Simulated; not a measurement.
# Ra (Im-3m, 1 atom in the cell): phonon inputs changed

Wanted: the effect of changed and faulty phonon settings on Ra (Im-3m, 1 atom in the cell).

Method: DFT PBEsol, scalar-relativistic, plane waves, PAW.

Report form: the programs' logs are mostly left out.

## Step 1: Set-up

It takes space group Im-3m (No. 229, cubic). The conventional cell has a = 5.148 Å, b = 5.148 Å, c = 5.148 Å, α = 90.00°, β = 90.00°, γ = 90.00°. Ra has 8 Ra at 4.46 Å nearest.

## Step 2: Response at finite wavevector

Stability and thermal properties need the whole zone. Linear response on a 4×4×4 q mesh gives force constants as far as a supercell of that size would.

Contents of input.yaml:

```yaml
crystal:
  lattice:
    - [-2.574, 2.574, 2.574]
    - [2.574, -2.574, 2.574]
    - [2.574, 2.574, -2.574]
  atoms:
    - { symbol: Ra, position: [0.0, 0.0, 0.0] }
kpoints:
  mp_grid: { grid: [12, 12, 12] }
hamiltonian:
  xc: pbesol
scf:
  occupations: { method: methfessel_paxton, width: 0.2 }
output:
  eigenvalues: true
phonons:
  method: dfpt
  qmesh: [4, 4, 4]
  temperatures: { t_max: 400, t_step: 50 }
  qpath:
    path:
      - [[0.0, 0.0, 0.0], [0.5, -0.5, 0.5], [0.0, 0.0, 0.5], [0.0, 0.0, 0.0], [0.25, 0.25, 0.25], [0.5, -0.5, 0.5]]
      - [[0.25, 0.25, 0.25], [0.0, 0.0, 0.5]]
    npoints: 10
```

Launch:

```bash
dft run input.yaml --threads 8 --pin off --max-ram 16384MiB --backend cpu --events-out ev --progress --plain --runs-dir out
```

Elapsed: 1.7 min, on 8 threads of Intel Xeon Platinum 8488C (Sapphire Rapids), shared host; peak memory 5.4 GiB.

Numbers from this step:

* volume per atom: 68.22 Å³
* gap on the k-mesh: 0 eV
* sum-rule residual before enforcement: 6.32e-5 eV/Å²
* lowest frequency on the path: 0 cm⁻¹
* highest frequency on the path or at a solved wavevector: 58.44 cm⁻¹
* mean frequency: 39.2 cm⁻¹
* Debye temperature (second moment): 77 K
* logarithmic mean frequency: 36.4 cm⁻¹
* lowest mode on the q mesh (acoustic modes at Γ apart): 11.06 cm⁻¹
* zero-point energy per atom: 7.3 meV
* heat capacity at 300 K: 24.86 J/(mol atoms K)
* vibrational entropy at 300 K: 68.54 J/(mol atoms K)

Frequencies (cm⁻¹) solved at each irreducible wavevector; negative means imaginary. Frequencies by wavevector, by row:

```tsv
q in reciprocal lattice units	star	mode 1	mode 2	mode 3
0 0 0	1	0	0	0
0 0 0.25	12	11.1	29.5	39
0 0 -0.5	6	15.2	43.1	58.4
0 0.25 0.25	24	26.7	42	53.9
0.25 0.25 0.25	2	42.2	42.2	42.2
0.25 0.25 -0.25	6	35	41.1	41.1
0.25 -0.5 -0.5	12	38.7	50.4	58.1
-0.5 -0.5 -0.5	1	58.2	58.2	58.2
```

Symmetry leaves 8 wavevectors to solve. The lowest mode among them, the acoustic zeros apart, lies at q = (0, 0, 0.25) and is real, 11.1 cm⁻¹.

## Step 3: Test: SCF threshold 1e-05 eV

The change under test: SCF threshold 1e-05 eV. Left out, the threshold of a response run is 1e-10 eV or tighter, since second derivatives need a tighter ground state than energies do; the typed value is looser. Against the base run the input also has a 2×2×2 q mesh and a cap on SCF iterations.

input.yaml: that of step 2 with these lines changed.

```diff
@@ -13,2 +13,4 @@
   occupations: { method: methfessel_paxton, width: 0.2 }
+  max_iter: 60
+  convergence: { dr2_threshold: 1.0e-05 }
 output:
@@ -17,3 +19,3 @@
   method: dfpt
-  qmesh: [4, 4, 4]
+  qmesh: [2, 2, 2]
   temperatures: { t_max: 400, t_step: 50 }
```

It took 18 s on 8 threads; peak memory 2.1 GiB; 2.2 min of CPU time.

The run finished. A setting was moved off its sound value on purpose, so it serves as a test and not as the result.

The fault put into the input: an SCF threshold too loose for phonons.

## Step 4: Test: a typed displacement of 0.03 Å

The change under test: a typed displacement of 0.03 Å. A short step drowns in force noise and a long one picks up anharmonic terms. Against the base run the input also has finite displacements, to which this key belongs, in place of linear response, in a 2×2×2 supercell.

input.yaml, the sections that differ from step 3:

```yaml
scf:
  occupations: { method: methfessel_paxton, width: 0.2 }
phonons:
  method: fd
  supercell: [2, 2, 2]
  temperatures: { t_max: 400, t_step: 50 }
  qpath:
    path:
      - [[0.0, 0.0, 0.0], [0.5, -0.5, 0.5], [0.0, 0.0, 0.5], [0.0, 0.0, 0.0], [0.25, 0.25, 0.25], [0.5, -0.5, 0.5]]
      - [[0.25, 0.25, 0.25], [0.0, 0.0, 0.5]]
    npoints: 10
  amplitude: 0.03
# crystal, kpoints, hamiltonian, output: as in step 3
```

Elapsed: 21 s, on 8 threads; peak memory 5.1 GiB; 2.7 min of CPU time.

This step gave:

```
atoms in the supercell                                  : 8
sum-rule residual before enforcement                    : 7.52e-6 eV/Å²
highest frequency on the path or at a solved wavevector : 58.4 cm⁻¹
mean frequency                                          : 40.3 cm⁻¹
Debye temperature (second moment)                       : 79 K
logarithmic mean frequency                              : 37.6 cm⁻¹
zero-point energy per atom                              : 7.5 meV
heat capacity at 300 K                                  : 24.85 J/(mol atoms K)
vibrational entropy at 300 K                            : 67.72 J/(mol atoms K)
```

With no gap, or one that is small against the smearing, the frequencies hang on the k mesh and the smearing, most of all near Kohn anomalies.

## Step 5: Test: shifted k mesh

The change under test: shifted k mesh. A shifted mesh samples other points and can lower the symmetry. Against the base run the input also has a 2×2×2 q mesh.

input.yaml, the sections that differ from step 4:

```yaml
kpoints:
  mp_grid: { grid: [12, 12, 12], shift: [0.5, 0.5, 0.5] }
phonons:
  method: dfpt
  qmesh: [2, 2, 2]
  temperatures: { t_max: 400, t_step: 50 }
  qpath:
    path:
      - [[0.0, 0.0, 0.0], [0.5, -0.5, 0.5], [0.0, 0.0, 0.5], [0.0, 0.0, 0.0], [0.25, 0.25, 0.25], [0.5, -0.5, 0.5]]
      - [[0.25, 0.25, 0.25], [0.0, 0.0, 0.5]]
    npoints: 10
# crystal, hamiltonian, scf, output: as in step 4
```

The job ended after 17 s (8 threads; peak memory 2.1 GiB; 2 min of CPU time).

Numbers from this step:

- sum-rule residual before enforcement: 6.16e-5 eV/Å²
- highest frequency on the path or at a solved wavevector: 58.44 cm⁻¹
- mean frequency: 40.2 cm⁻¹
- logarithmic mean frequency: 37.4 cm⁻¹
- lowest mode on the q mesh (acoustic modes at Γ apart): 14.2 cm⁻¹
- zero-point energy per atom: 7.48 meV
- vibrational entropy at 300 K: 67.85 J/(mol atoms K)

Frequencies (cm⁻¹) solved at each irreducible wavevector; negative means imaginary. Frequencies by wavevector, by row:

```tsv
q in reciprocal lattice units	star	mode 1	mode 2	mode 3
0 0 0	1	0	0	0
0 0 -0.5	6	14.2	43.2	58.4
-0.5 -0.5 -0.5	1	58.4	58.4	58.4
```

With shifted k mesh the modes at the wavevectors that both meshes hold move by up to 1.0 cm⁻¹.

## Step 6: Outcome

| Item | Value |
| --- | --- |
| highest frequency, base (4×4×4) | 58.4 cm⁻¹ |
| highest frequency, a typed displacement of 0.03 Å (2×2×2) | 58.4 cm⁻¹ |
| highest frequency, shifted k mesh (2×2×2) | 58.4 cm⁻¹ |

In words: Of the tests that ran, the largest move (1.0 cm⁻¹) comes with shifted k mesh. With SCF threshold 1e-05 eV the modes at the wavevectors that both meshes hold move by less than 0.1 cm⁻¹, so here the doubtful setting does no harm at these points. With shifted k mesh the modes at the wavevectors that both meshes hold move by up to 1.0 cm⁻¹. The volume was held at that of the database entry and not relaxed, so the modes belong to a cell under -0.38 GPa at this level. With no gap, or one that is small against the smearing, the frequencies hang on the k mesh and the smearing, most of all near Kohn anomalies. Spin-orbit coupling is left out, which can matter for the heavy elements here. These are harmonic frequencies at zero temperature: anharmonic shifts, linewidths and thermal expansion are left out.

[Logs are printed without paths, hosts, clocks, repeated set-up lines and the standing remarks that a program may print on its own settings, such as how far it seeks lower states.]

[Hosts, paths, dates, database ids (printed as entryN), source tags and the programs' standing remarks are cut or masked in the printed files.]
